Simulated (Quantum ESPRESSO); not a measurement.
# GaAs (F-43m): a volume series of phonon spectra, part 2 of 7

Aim: how the vibrations of GaAs shift with volume, and the expansion that follows.

Measurements to reproduce:
- volume expansion coefficient 16.2 1e-6/K, heat capacity C_P per formula unit 46.8 J/mol/K and bulk modulus 74.8 GPa near room temperature (given in “High-Throughput Prediction of Finite-Temperature Properties using the Quasi-Harmonic Approximation”, 2016, arXiv:1603.06924)

Quantum ESPRESSO 7.5; DFT LDA, scalar-relativistic, plane waves, GBRV ultrasoft pseudopotentials.

So far. Step 2 (A first coarse run): The start is under -2 GPa at this level and looks like an insulator or semiconductor on this mesh.

### 3. Relaxation

The vibrations must be taken about the equilibrium of this functional, not about the starting cell, so the structure is relaxed.

Input file relax.in:

```
&CONTROL
  calculation   = 'vc-relax'
  prefix        = 'x'
  outdir        = './tmp'
  pseudo_dir    = './pseudo'
  tprnfor       = .true.
  tstress       = .true.
  forc_conv_thr = 2.0d-05
  etot_conv_thr = 1.0d-07
  nstep         = 40
/
&SYSTEM
  ibrav       = 0
  nat         = 2
  ntyp        = 2
  ecutwfc     = 34.0
  ecutrho     = 204.0
  occupations = 'smearing'
  smearing    = 'gaussian'
  degauss     = 0.002
/
&ELECTRONS
  conv_thr         = 1.0d-11
  mixing_beta      = 0.7
  electron_maxstep = 100
/
&IONS
/
&CELL
  press_conv_thr = 0.1
/
ATOMIC_SPECIES
 Ga     69.7230  Ga.upf
 As     74.9216  As.upf
CELL_PARAMETERS angstrom
     0.000000000    2.826850000    2.826850000
     2.826850000    0.000000000    2.826850000
     2.826850000    2.826850000    0.000000000
ATOMIC_POSITIONS crystal
 Ga     0.000000000   0.000000000   0.000000000
 As     0.250000000   0.250000000   0.250000000
K_POINTS automatic
 12 12 12 0 0 0
```

Command:

```sh
$ OMP_NUM_THREADS=1 mpirun -n 4 pw.x -nk 4 -in relax.in > relax.out
```

The program printed:

```text
[banner, memory and clock lines left out]
Program PWSCF v.7.5

     Message from routine setup:
     using ibrav=0 with symmetry is DISCOURAGED, use correct ibrav instead

     G-vector sticks info

     bravais-lattice index     =            0
     lattice parameter (alat)  =       7.5547  a.u.
     unit-cell volume          =     304.8842 (a.u.)^3
     number of atoms/cell      =            2
     number of atomic types    =            2
     number of electrons       =        24.00
     number of Kohn-Sham states=           16
     kinetic-energy cutoff     =      34.0000  Ry
     charge density cutoff     =     204.0000  Ry
     scf convergence threshold =      1.0E-11
     mixing beta               =       0.7000
     number of iterations used =            8  plain     mixing
     energy convergence thresh.=      1.0E-07
     force convergence thresh. =      2.0E-05
     press convergence thresh. =      1.0E-01
     Exchange-correlation= SLA  PZ   NOGX NOGC
                           (   1   1   0   0   0   0   0)
     nstep                     =           40

     celldm(1)=   7.554690  celldm(2)=   0.000000  celldm(3)=   0.000000
     celldm(4)=   0.000000  celldm(5)=   0.000000  celldm(6)=   0.000000

     crystal axes: (cart. coord. in units of alat)
               a(1) = (   0.000000   0.707107   0.707107 )
               a(2) = (   0.707107   0.000000   0.707107 )
               a(3) = (   0.707107   0.707107   0.000000 )

     reciprocal axes: (cart. coord. in units 2 pi/alat)
               b(1) = ( -0.707107  0.707107  0.707107 )
               b(2) = (  0.707107 -0.707107  0.707107 )
               b(3) = (  0.707107  0.707107 -0.707107 )

     PseudoPot. # 1 for Ga read from file:
     ./pseudo/Ga.upf
     Pseudo is Ultrasoft + core correction, Zval = 19.0
     Using radial grid of  871 points,  6 beta functions with:
                l(1) =   0
                l(2) =   0
                l(3) =   1
                l(4) =   1
                l(5) =   2
                l(6) =   2
     Q(r) pseudized with  8 coefficients,  rinner =    1.250   1.250   1.250
                                                       1.250   1.250

     PseudoPot. # 2 for As read from file:
     ./pseudo/As.upf
     Pseudo is Ultrasoft + core correction, Zval =  5.0
     Using radial grid of  875 points,  6 beta functions with:
                l(1) =   0
                l(2) =   0
                l(3) =   1
                l(4) =   1
                l(5) =   2
                l(6) =   2
     Q(r) pseudized with  8 coefficients,  rinner =    1.300   1.300   1.300
                                                       1.300   1.300

     atomic species   valence    mass     pseudopotential
     Ga               19.00    69.72300     Ga( 1.00)
     As                5.00    74.92160     As( 1.00)

     24 Sym. Ops. (no inversion) found

   Cartesian axes

     site n.     atom                  positions (alat units)
         1        Ga     tau(   1) = (   0.0000000   0.0000000   0.0000000  )
         2        As     tau(   2) = (   0.3535534   0.3535534   0.3535534  )

     number of k points=    72  Gaussian smearing, width (Ry)=  0.0020
                       cart. coord. in units 2pi/alat
        k(    1) = (   0.0000000   0.0000000   0.0000000), wk =   0.0011574
        k(    2) = (   0.0589256   0.0589256  -0.0589256), wk =   0.0092593
        k(    3) = (   0.1178511   0.1178511  -0.1178511), wk =   0.0092593
        k(    4) = (   0.1767767   0.1767767  -0.1767767), wk =   0.0092593
        k(    5) = (   0.2357023   0.2357023  -0.2357023), wk =   0.0092593
        k(    6) = (   0.2946278   0.2946278  -0.2946278), wk =   0.0092593
        k(    7) = (  -0.3535534  -0.3535534   0.3535534), wk =   0.0046296
        k(    8) = (   0.1178511   0.0000000  -0.0000000), wk =   0.0069444
        k(    9) = (   0.1767767   0.0589256  -0.0589256), wk =   0.0277778
        k(   10) = (   0.2357023   0.1178511  -0.1178511), wk =   0.0277778
        k(   11) = (   0.2946278   0.1767767  -0.1767767), wk =   0.0277778
        k(   12) = (   0.3535534   0.2357023  -0.2357023), wk =   0.0277778
        k(   13) = (  -0.2946278  -0.4124790   0.4124790), wk =   0.0277778
        k(   14) = (  -0.2357023  -0.3535534   0.3535534), wk =   0.0277778
        k(   15) = (  -0.1767767  -0.2946278   0.2946278), wk =   0.0277778
        k(   16) = (  -0.1178511  -0.2357023   0.2357023), wk =   0.0277778
[...]
Dense  grid:    15065 G-vectors     FFT dimensions: (  36,  36,  36)

     Smooth grid:     8099 G-vectors     FFT dimensions: (  30,  30,  30)

     Initial potential from superposition of free atoms

     starting charge      22.9998, renormalised to      24.0000
     Starting wfcs are   16 randomized atomic wfcs

     per-process dynamical memory:    28.6 Mb

     Self-consistent Calculation

     iteration #  1     ecut=    34.00 Ry     beta= 0.70
     Davidson diagonalization with overlap
     ethr =  1.00E-02,  avg # of iterations =  4.1

     total energy              =    -450.32434778 Ry
     estimated scf accuracy    <       6.81282958 Ry

     iteration #  2     ecut=    34.00 Ry     beta= 0.70
     Davidson diagonalization with overlap
     ethr =  1.00E-02,  avg # of iterations =  3.0

     total energy              =    -454.04327234 Ry
     estimated scf accuracy    <       6.91040754 Ry

     iteration #  3     ecut=    34.00 Ry     beta= 0.70
     Davidson diagonalization with overlap
     ethr =  1.00E-02,  avg # of iterations =  2.0

     total energy              =    -454.85592012 Ry
     estimated scf accuracy    <       0.43146813 Ry

     iteration #  4     ecut=    34.00 Ry     beta= 0.70
     Davidson diagonalization with overlap
     ethr =  1.80E-03,  avg # of iterations =  1.0

     total energy              =    -454.79862820 Ry
     estimated scf accuracy    <       0.14161305 Ry

     iteration #  5     ecut=    34.00 Ry     beta= 0.70
     Davidson diagonalization with overlap
     ethr =  5.90E-04,  avg # of iterations =  2.0

     total energy              =    -454.82218548 Ry
     estimated scf accuracy    <       0.00268293 Ry

     iteration #  6     ecut=    34.00 Ry     beta= 0.70
     Davidson diagonalization with overlap
     ethr =  1.12E-05,  avg # of iterations =  4.7

     total energy              =    -454.82320489 Ry
     estimated scf accuracy    <       0.00003158 Ry

     iteration #  7     ecut=    34.00 Ry     beta= 0.70
     Davidson diagonalization with overlap
     ethr =  1.32E-07,  avg # of iterations =  5.3

[...]
As                5.00    74.92160     As( 1.00)

     24 Sym. Ops. (no inversion) found

   Cartesian axes

     site n.     atom                  positions (alat units)
         1        Ga     tau(   1) = (   0.0000000  -0.0000000  -0.0000000  )
         2        As     tau(   2) = (   0.3509557   0.3509557   0.3509557  )

     number of k points=    72  Gaussian smearing, width (Ry)=  0.0020
                       cart. coord. in units 2pi/alat
[...]
k(   65) = (  -0.2374469  -0.4748938   0.7123407), wk =   0.0277778
        k(   66) = (  -0.1780852  -0.4155321   0.6529789), wk =   0.0555556
        k(   67) = (  -0.1187234  -0.3561703   0.5936172), wk =   0.0277778
        k(   68) = (  -0.1187234  -0.4748938   0.7123407), wk =   0.0277778
        k(   69) = (  -0.0593617  -0.4155321   0.6529789), wk =   0.0555556
        k(   70) = (  -0.0000000  -0.3561703   0.5936172), wk =   0.0277778
        k(   71) = (  -0.7123407   0.2374469   0.0000000), wk =   0.0138889
        k(   72) = (  -0.7123407   0.3561703  -0.0000000), wk =   0.0069444

     Dense  grid:    14649 G-vectors     FFT dimensions: (  36,  36,  36)

     Smooth grid:     7943 G-vectors     FFT dimensions: (  27,  27,  27)

     Initial potential from superposition of free atoms

     starting charge      22.9998, renormalised to      24.0000
     Starting wfcs are   16 randomized atomic wfcs

     per-process dynamical memory:    36.7 Mb

     Self-consistent Calculation

[...]
total energy              =    -454.82356652 Ry
[...]
iteration #  8     ecut=    34.00 Ry     beta= 0.70
     Davidson diagonalization with overlap
     ethr =  3.82E-08,  avg # of iterations =  2.3

     total energy              =    -454.82356721 Ry
     estimated scf accuracy    <       0.00000086 Ry

     iteration #  9     ecut=    34.00 Ry     beta= 0.70
     Davidson diagonalization with overlap
     ethr =  3.57E-09,  avg # of iterations =  3.9

     total energy              =    -454.82356778 Ry
     estimated scf accuracy    <       0.00000026 Ry

     iteration # 10     ecut=    34.00 Ry     beta= 0.70
     Davidson diagonalization with overlap
     ethr =  1.08E-09,  avg # of iterations =  2.0

     total energy              =    -454.82356777 Ry
     estimated scf accuracy    <       0.00000005 Ry

     iteration # 11     ecut=    34.00 Ry     beta= 0.70
     Davidson diagonalization with overlap
     ethr =  2.02E-10,  avg # of iterations =  2.1

     total energy              =    -454.82356779 Ry
     estimated scf accuracy    <          1.5E-10 Ry

     iteration # 12     ecut=    34.00 Ry     beta= 0.70
     Davidson diagonalization with overlap
     ethr =  6.45E-13,  avg # of iterations =  7.1

     total energy              =    -454.82356779 Ry
     estimated scf accuracy    <          1.7E-12 Ry

     iteration # 13     ecut=    34.00 Ry     beta= 0.70
     Davidson diagonalization with overlap
     ethr =  1.00E-13,  avg # of iterations =  2.0

     total energy              =    -454.82356779 Ry
     estimated scf accuracy    <          2.3E-12 Ry

     iteration # 14     ecut=    34.00 Ry     beta= 0.70
     Davidson diagonalization with overlap
     ethr =  1.00E-13,  avg # of iterations =  2.0

     total energy              =    -454.82356779 Ry
     estimated scf accuracy    <          2.8E-12 Ry

     iteration # 15     ecut=    34.00 Ry     beta= 0.70
     Davidson diagonalization with overlap
     ethr =  1.00E-13,  avg # of iterations =  1.0

     End of self-consistent calculation

          k = 0.0000 0.0000 0.0000 (   965 PWs)   bands (ev):

[...]
k = 0.1187-0.0000 0.0000 (   970 PWs)   bands (ev):

[...]
k = 0.2374-0.0000 0.0000 (   978 PWs)   bands (ev):

[...]
k = 0.4155 0.1781-0.1781 (  1001 PWs)   bands (ev):

[...]
k = 0.3562 0.0000 0.0000 (   998 PWs)   bands (ev):

[...]
k = 0.4155 0.0594-0.0594 (  1006 PWs)   bands (ev):

[...]
k = 0.4749 0.1187-0.1187 (  1006 PWs)   bands (ev):

[...]
k = 0.4749-0.0000 0.0000 (  1018 PWs)   bands (ev):

[...]
k = 0.5343 0.0594-0.0594 (  1002 PWs)   bands (ev):

[...]
k = 0.5936 0.0000-0.0000 (  1006 PWs)   bands (ev):

[...]
k = 0.0000-0.5936 0.5936 (   997 PWs)   bands (ev):

[...]
k =-0.7123 0.0000 0.0000 (   982 PWs)   bands (ev):

[...]
k = 0.2374 0.1187 0.0000 (   989 PWs)   bands (ev):

[...]
k = 0.2968 0.1781-0.0594 (   991 PWs)   bands (ev):

[...]
k = 0.3562 0.2374-0.1187 (   996 PWs)   bands (ev):

[...]
k = 0.3562 0.1187 0.0000 (   993 PWs)   bands (ev):

[...]
k = 0.4155 0.1781-0.0594 (  1000 PWs)   bands (ev):

[...]
k = 0.4749 0.1187 0.0000 (  1008 PWs)   bands (ev):

[...]
k =-0.0594-0.5343 0.6530 (   999 PWs)   bands (ev):

[...]
k =-0.0000-0.4749 0.5936 (   999 PWs)   bands (ev):

[...]
k =-0.7123 0.1187 0.0000 (   994 PWs)   bands (ev):

[...]
k =-0.2374-0.4749 0.7123 (  1013 PWs)   bands (ev):

[...]
k =-0.1781-0.4155 0.6530 (  1002 PWs)   bands (ev):

[...]
k =-0.1187-0.3562 0.5936 (   996 PWs)   bands (ev):

[...]
k =-0.1187-0.4749 0.7123 (  1010 PWs)   bands (ev):

[...]
k =-0.0594-0.4155 0.6530 (  1004 PWs)   bands (ev):

   -86.7089 -86.7089 -86.7089  -7.7183  -7.5767  -7.5634  -7.5374  -7.5193
    -3.1057   0.5038   3.4435   4.2014  10.7704  11.9522  12.9362  14.3373

          k =-0.0000-0.3562 0.5936 (  1005 PWs)   bands (ev):

   -86.7090 -86.7089 -86.7089  -7.7157  -7.5789  -7.5651  -7.5353  -7.5206
    -3.1762   0.5827   3.3286   4.4106  10.9976  12.3109  12.5738  14.2278

          k =-0.7123 0.2374 0.0000 (   996 PWs)   bands (ev):

   -86.7089 -86.7089 -86.7089  -7.7227  -7.5717  -7.5616  -7.5412  -7.5167
    -3.0415   0.4032   3.7904   3.9297  10.4333  10.6558  14.3750  14.6650

          k =-0.7123 0.3562-0.0000 (   992 PWs)   bands (ev):

   -86.7089 -86.7089 -86.7089  -7.7189  -7.5771  -7.5622  -7.5368  -7.5201
    -3.0252   0.4562   3.5917   3.7796  11.8968  11.9044  12.6419  13.2207

     the Fermi energy is     7.5519 ev

!    total energy              =    -454.82356779 Ry
     estimated scf accuracy    <          7.0E-14 Ry
     smearing contrib. (-TS)   =      -0.00000000 Ry
     internal energy E=F+TS    =    -454.82356779 Ry

     The total energy is F=E-TS. E is the sum of the following terms:
     one-electron contribution =    -404.99449818 Ry
     hartree contribution      =     210.31904465 Ry
     xc contribution           =     -78.90870256 Ry
     ewald contribution        =    -181.23941170 Ry

     convergence has been achieved in  15 iterations

     Forces acting on atoms (cartesian axes, Ry/au):

     atom    1 type  1   force =     0.00000000    0.00000000    0.00000000
     atom    2 type  2   force =    -0.00000000   -0.00000000   -0.00000000

     Total force =     0.000000     Total SCF correction =     0.000000

     Computing stress (Cartesian axis) and pressure

          total   stress  (Ry/bohr**3)                   (kbar)     P=       -0.38
  -0.00000256   0.00000000   0.00000000           -0.38        0.00        0.00
  -0.00000000  -0.00000256  -0.00000000           -0.00       -0.38       -0.00
   0.00000000  -0.00000000  -0.00000256            0.00       -0.00       -0.38

     XML data file, charge density, pseudopotentials, collected wavefunctions
```

The job ended after 29 s (4 MPI ranks of Arm Neoverse V2, shared host; 1.9 min of CPU time).

Relaxation path:

| step | energy less that of the first step (eV) | largest force (eV/Å) | volume (Å³) |
| --- | --- | --- | --- |
| 1 | 0.0000 | 0.0000 | 45.18 |
| 2 | -0.0030 | 0.0000 | 44.81 |
| 3 | -0.0049 | 0.0000 | 44.27 |
| 4 | -0.0049 | 0.0000 | 44.19 |
| 5 | -0.0049 | 0.0000 | 44.19 |
| 6 | -0.0045 | 0.0000 | 44.19 |

| conventional cell, symmetrised | before | after | change |
| --- | --- | --- | --- |
| a (Å) | 5.654 | 5.612 | -0.7 % |
| b (Å) | 5.654 | 5.612 | -0.7 % |
| c (Å) | 5.654 | 5.612 | -0.7 % |
| volume (Å³/atom) | 22.59 | 22.10 | -2.2 % |

Final coordinates:

```xyz
2
Lattice="0.0000 2.8061 2.8061 2.8061 0.0000 2.8061 2.8061 2.8061 0.0000" Properties=species:S:1:pos:R:3 pbc="T T T"
Ga    0.0000    0.0000    0.0000
As    1.4030    1.4030    1.4030
```

Numbers from this step:

```yaml
volume_per_atom: 22.10 Å³
pressure: -0.038 GPa
gap_on_the_k_mesh: 0.4544 eV
```

After the last step pw.x solved the final cell once more on a basis chosen for it, which moves the energy without moving the atoms.

(Part 2 of 7 ends here.)

[Logs are printed without paths, hosts, clocks, repeated set-up lines and the standing remarks that a program may print on its own settings, such as how far it seeks lower states.]

[Hosts, paths, dates, database ids (printed as entryN), source tags and the programs' standing remarks are cut or masked in the printed files.]

[A step with changed settings may run another functional than the one named; its input shows which.]

[Of the runs on displaced cells, only some may be shown.]
